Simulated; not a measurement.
**EuO (Fm-3m): phonons and vibrational spectra**

The cell of EuO (Fm-3m) is at rest. What are its phonons? After the zone centre comes a 4×4×4 q mesh on a 16×16×16 k mesh.

Program: an electronic-structure code. Level of theory: DFT PBEsol+U, scalar-relativistic, plane waves, PAW. Results are calculated unless marked as measured.

## (1) Set-up

Symmetry: Fm-3m, No. 225, cubic system. The conventional cell has a = 5.084 Å, b = 5.084 Å, c = 5.084 Å, α = 90.00°, β = 90.00°, γ = 90.00°. Nearest to Eu lie 6 O at 2.54 Å. O has 6 Eu at 2.54 Å nearest. Farther neighbours and most contacts between anions are not listed.

## (2) Modes at Γ

The cell comes from relaxations at this level that are not shown. The zone centre comes first: it holds the modes that light can see, as far as symmetry allows. No field response is asked, since the mesh shows no gap.

input.yaml reads:

```yaml
crystal:
  lattice:
    - [0.0, 2.5417709283, 2.5417709283]
    - [2.5417709283, 0.0, 2.5417709283]
    - [2.5417709283, 2.5417709283, 0.0]
  atoms:
    - { symbol: Eu, position: [0.0, 0.0, 0.0], spin: 7.4 }
    - { symbol: O, position: [0.5, 0.5, 0.5] }
kpoints:
  mp_grid: { grid: [16, 16, 16] }
hamiltonian:
  xc: pbesol
  hubbard: { sites: [{ species: Eu, l: f, u_eff: 6.0 }] }
scf:
  occupations: { method: gaussian, width: 0.15 }
  convergence: { dr2_threshold: 1.0e-10 }
output:
  eigenvalues: true
  populations: true
magnetization:
  spin_polarized: true
phonons:
  method: dfpt
```

Launch:

```sh
$ dft run input.yaml --threads 4 --pin off --max-ram 14336MiB --backend cpu --events-out ev --progress --plain --runs-dir out
```

Numbers of over 12 decimals in the logs are rounded to 6 here.

The program printed:

```text
Eu: projections on atomic orbitals take those of the free atom [Kr 4d10] 4f7 5s2 5p6 5d0 6s2, of charge +0.00 (hamiltonian.pseudopotentials.projection_atoms); the dataset's partial waves leave at most 1.0e-3 of an orbital's norm unspanned inside its sphere
O: projections on atomic orbitals take those of the free atom [He] 2s2 2p4, of charge +0.00 (hamiltonian.pseudopotentials.projection_atoms); the dataset's partial waves leave at most 1.9e-8 of an orbital's norm unspanned inside its sphere
Engine: dft, x86_64-unknown-linux-gnu
Pseudopotentials: kind: paw
Pseudopotential: Eu, paw, valence charge 17, recommended cutoff 420 eV (normal), Eu.paw
Pseudopotential: O, paw, valence charge 6, recommended cutoff 420 eV (normal), O.paw
Functional definition: PBEsol
  exchange = pbesol_x
  correlation = pbesol_c
Crystal: 2 atoms, lattice volume = 32.843 Å³
Basis set: ecut = 420 eV, 645 PW (Γ), exchange–correlation on 50×50×50 points (8 copies of the dense FFT grid, shifted against one another)
Bands: 22, of which v1, the nominal top of the filled ones, is band 12 counted from 1 (11 counted from 0)
Symmetry: 48 space group operations
Space group: Fm-3m (ITA 225), of the structure as read, at distance tolerance 3.2e-5 Å
Magnetic group: BNS 225.116 (UNI 1618), of the structure as read, at distance tolerance 3.2e-5 Å
k-points: 145 of 4096
Non-local potential: Eu, projectors of the file, l = 0: 3, l = 1: 2, l = 2: 2, l = 3: 3
Non-local potential: O, projectors of the file, l = 0: 2, l = 1: 2, l = 2: 1
PAW form: soft (Blöchl's): semilocal exchange-correlation on the pseudo side does not see the compensation charge
PAW frozen core: Eu, regenerated for the run's functional, and the local potential with it (the file was generated under x = pbe(κ = 0.804, μ = 0.219515), c = pbe(β = 0.066725))
PAW frozen core: O, regenerated for the run's functional, and the local potential with it (the file was generated under x = pbe(κ = 0.804, μ = 0.219515), c = pbe(β = 0.066725))
PAW one-centre angular grid: Eu, 590 points (default); XC on 64 Gauss nodes
PAW one-centre angular grid: O, 110 points (default); XC on 64 Gauss nodes
Initial density: superposition of atomic densities (chi_scale 0.1, normalization cell)
Initial wavefunctions: pseudopotential atomic-orbital guess
Functional: x = pbesol(κ = 0.804, μ = 0.123457), c = pbesol(β = 0.046)
Initial density: handed on by an earlier stage of this run
SCF 1 converged in 9 iterations: F = -9227.999198 eV  dr2 = 1.99e-11
  greatest PAW one-centre occupation: 1.000 electrons in one spin orbital (limit 2), on the Eu atom at site 0 (counted from 0), in its partial waves of l = 0
Bands: 20, of which v1, the nominal top of the filled ones, is band 12 counted from 1 (11 counted from 0)
k-points: 349 of 4096 (irreducible under 8 space group operations, time reversal used)
Initial density: read from a saved state, or passed on in memory by an earlier SCF of this step, an earlier step, the calling program or the single point that the run made first
Stability of the state it starts from, as read at its close in the collinear treatment: not read negative (Ritz values of 1 − χ₀K, real part plus size of imaginary part, from 0.70 to 0.96, by its mixing steps under the symmetry group of the SCF that read it); nothing settles its magnetic order
Starting moments: Σ|m| = 7.4 μB on 1 of 2 sites; this step starts from the density that it was given
iter 1 solved again at ethr=7.28e-9 eV; its pass at ethr=3.10e-3 eV (dr2=1.67e-6 eV) is discarded
SCF iter   1: F=—  HF=-9227.999198 eV  |F-HF|=—  |Δ(HF+E_count)|=         —  Δρ=4.33e-7 (↑4.33e-7 ↓1.72e-7)  dr2=9.07e-11  dr2_m=1.25e-11  M=7.000 μB ∫|m|=7.212 μB  β_m=0.30  ethr=7.28e-9  ⟨swp⟩=4.3  Hψ=114541  notcnv=0
preconditioner: auto → Kerker (q_TF=auto, 2.571 Å⁻¹)  [metal: Δε(μ)=0.104 eV  Ē_g=15.276 eV  σ=0.150 eV  W_gap=0.35  n_scr=14 (ndim 8)  ℏωp=29.7 eV  f_vac=0.000  D(μ)=0.04/eV (n_scr^D=0)]
spin=Collinear: Kerker preconditioning applied to the charge; magnetization (m = ρ↑ − ρ↓) channel mixes plain (no charge-response kernel on spin).
SCF iter   2: F=-9227.999198 eV  HF=-9227.999198 eV  |F-HF|=1.46e-11  |Δ(HF+E_count)|=   7.21e-8  Δρ=2.07e-7 (↑2.06e-7 ↓2.07e-7)  dr2=1.78e-11  dr2_m=7.44e-12  M=7.000 μB ∫|m|=7.212 μB  ethr=1.00e-12  ⟨swp⟩=9.4  Hψ=76428  notcnv=0
SCF 2 converged in 2 iterations: F = -9227.999198 eV  dr2 = 1.78e-11
DFPT response loops at Γ: preconditioner auto → Kerker (q_TF=auto, 2.571 Å⁻¹) (partly filled bands, converged f_vac=0.000); β = 1.00, the filter's whole step (`scf.mixing.beta` (0.30) is not read by the response loops under this deck's `scf.mixing.preconditioner`; to damp them name `kerker` or `kerker_dos`, under which they read `scf.mixing.beta`, and type it under 1.00, their step now; both keys bind the ground state too); Broyden in place of MSR1
SCF converged after 2 iterations
Magnetization: 7.0000 μB (15.0000 up, 8.0000 down)
Absolute magnetization: 7.2117 μB (∫|ρ↑−ρ↓|, with the PAW one-centre terms)
Spin contamination: 0.0150 ħ² per cell (⟨S²⟩ above its minimum at these occupations)
Per-site moments (μB) at R_I (Å): [(6.728196, 1.048481), (-0.090928, 1.048481)]
Free energy (F): -9227.999198 eV
Harris-Foulkes:  -9227.999198 eV  (|F-HF|=1.46e-11)
Internal energy: -9227.998752 eV  (E = F + TS)
E sigma→0 (E₀):  -9227.998975 eV
Entropy (-TS):   -0.000446 eV (-0.223 meV/atom)
Fermi energy:    13.236790 eV
--- Per-component energies (eV) ---
  E_band       = 62.640504
  E_kinetic    = 528.673884
  E_local      = -1923.651148  (includes V_loc(G=0)·N_el)
  E_nonlocal   = 528.404201
  E_hartree    = 755.167324
  E_xc         = -250.325396
  E_vxc        = -297.943261  (∫ρ·V_xc dr)
  E_hubbard    = 0.266450  (on-site DFT+U / exact-exchange correction)
  E_vhub       = -20.329105  (the Hubbard potential's part of the band-sum identity)
  E_paw        = -6441.905959  (= ΣΔE_a)
  E_vpaw       = -262.851282  (= ΣTr[D̂ρ^β])
  E_aug_tail   = 0.002427  (compensation charges beyond the density's cutoff)
  E_ewald      = -2425.252653
  E_core_change = 0.622119  (= ΣΔE_core)
  E_smearing   = -0.000446  (= −TS)
  E_closure    = -0.000000  (closes the sum)
  Σ components = -9227.999198   (vs F -9227.999198, Δ=0.00e0)
--- Band table (eV; the first three rows and the last of 698) ---
  k-point 0 ↑: bands = [... 8 lower, 11.8266, 12.3430, 12.3430, 12.3430, 13.1463, 13.1463, 13.1463, 14.3038, ... 4 higher]
  k-point 1 ↑: bands = [... 8 lower, 11.8323, 12.3275, 12.3275, 12.3435, 13.0526, 13.0911, 13.0911, 14.5413, ... 4 higher]
  k-point 2 ↑: bands = [... 8 lower, 11.8495, 12.2860, 12.2860, 12.3446, 12.8706, 12.9492, 12.9492, 15.1253, ... 4 higher]
  k-point 348 ↓: bands = [... 8 lower, 17.0032, 17.0032, 20.0838, 22.4933, 22.5633, 22.5633, 22.8983, 22.9263, ... 4 higher]
Occupation matrices written to <dir>
--- Phonons (Γ-DFPT): 2 representative perturbations + reference, on 349 of 4096 k-points (Σ response iterations 21) ---
  k mesh reduced under 8 symmetry operations, with k and −k counted as one. Each operation leaves every solved perturbation unchanged. A smaller set is not considered because the run has a Hubbard term
  ASR residual: 1.961e-4 → 0.000e0 eV/Å²; symmetrization residual: 8.067e-8 eV/Å²
  ASR residual per site (eV/Å²): 1.54e-4 1.96e-4
  Γ frequencies (cm⁻¹): 0.00 0.00 0.00 170.38 170.38 170.38
  non-analytic LO–TO correction: not included (Born effective charges unavailable; polar crystals: no LO–TO splitting at Γ)
--- Löwdin populations: 2 sites ---
  site symbol       q [e]    m [muB]
     0     Eu     16.4538     7.1065
     1      O      6.5150    -0.1105
  spilling = 0.001357 (of n_electrons = 23.000000)
```

Wall time 45 s (4 threads of Intel Xeon Platinum 8559C (Emerald Rapids), shared host); peak memory 1.3 GiB.

Numbers from this step:

* magnetization: 7.000 μB
* absolute magnetization: 7.212 μB
* site moments: 6.728, -0.09093 μB
* volume per atom: 16.42 Å³
* gap on the k-mesh: 0 eV
* sum-rule residual before enforcement: 1.96e-4 eV/Å²
* point group: m-3m
* highest optical mode at the zone centre (no LO-TO term): 170.4 cm⁻¹
* lowest optical zone-centre mode: 170.4 cm⁻¹

Patterns of degenerate modes are one choice out of their space. Modes at Γ, with each element's share of the kinetic energy:

```csv
mode,frequency (cm⁻¹),symmetry,Eu %,O %
1,0.0,acoustic,90,10
2,0.0,acoustic,90,10
3,0.0,acoustic,90,10
4,170.4,T1u,10,90
5,170.4,T1u,10,90
6,170.4,T1u,10,90
```

Displacements in mode 5 (170.4 cm⁻¹), the largest set to 1:
```
Eu1  0.00  0.00 -0.11
O2   0.00 -0.02  1.00
```

Before it was imposed, the acoustic sum rule was missed by 2.0e-4 eV/Å². Small misses are needed for a sound result but don't prove that mesh and cutoff are converged. The lowest optical mode is real, 170 cm⁻¹.

(Part 1 of 2 ends here.)

[Logs are printed without paths, hosts, clocks, repeated set-up lines and the standing remarks that a program may print on its own settings, such as how far it seeks lower states.]

[Hosts, paths, dates, database ids (printed as entryN), source tags and the programs' standing remarks are cut or masked in the printed files.]
